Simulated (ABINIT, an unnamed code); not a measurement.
An input for ABINIT 10.8.3.22 (patched build) (RbH (Fm-3m)):

```
acell 3*1.0 Angstrom
rprim 
  0.000000000000 3.018500000000 3.018500000000
  3.018500000000 0.000000000000 3.018500000000
  3.018500000000 3.018500000000 0.000000000000
ntypat 2
znucl 37 1
natom 2
typat 1 2
xred 
  0.000000000000 0.000000000000 0.000000000000
  0.500000000000 0.500000000000 0.500000000000
pp_dirpath "pseudos"
pseudos "Rb.upf, H.upf"
ecut 31
ngkpt 6 6 6
nshiftk 1
shiftk 0 0 0
kptopt 1
chksymbreak 0
nband 10
occopt 1
tolvrs 1e-10
nstep 60
prtwf 0
optforces 0
optstress 0
indata_prefix "in"
outdata_prefix "out"
tmpdata_prefix "tmp"
```

The database entry behind the starting cell differs from later determinations by our own check (0.1 to 0.3 % short, probably kX units), so it need not match the best structure at ambient conditions.

```sh
abinit run.abi > log
```

**Question.** How long will it take on 1 MPI rank of Arm Neoverse V1, shared host, and how much memory?

It took 15 s; on shared hardware allow 7.7 s to 31 s. Peak host memory was 0.08 GiB.

[Paths, hosts, dates, memory and timing lines, banners, echoed tables and standing remarks are left out of the program output.]

[Logs are printed without paths, hosts, clocks, repeated set-up lines and the standing remarks that a program may print on its own settings, such as how far it seeks lower states.]

[Runs of the session that timed out or met a known fault of the program may be left out.]

[Hosts, paths, dates, database ids (printed as entryN), source tags and the programs' standing remarks are cut or masked in the printed files.]

[G0W0 gaps are taken among the corrected bands and points alone; a level outside them can change the order at an edge.]

[Where the unnamed code stands beside ABINIT at settings called matched, ABINIT's density can come from a denser mesh and the files from another edition; pairs whose starting gaps differed by over 0.03 eV were left out, so agreement reads better than it is.]
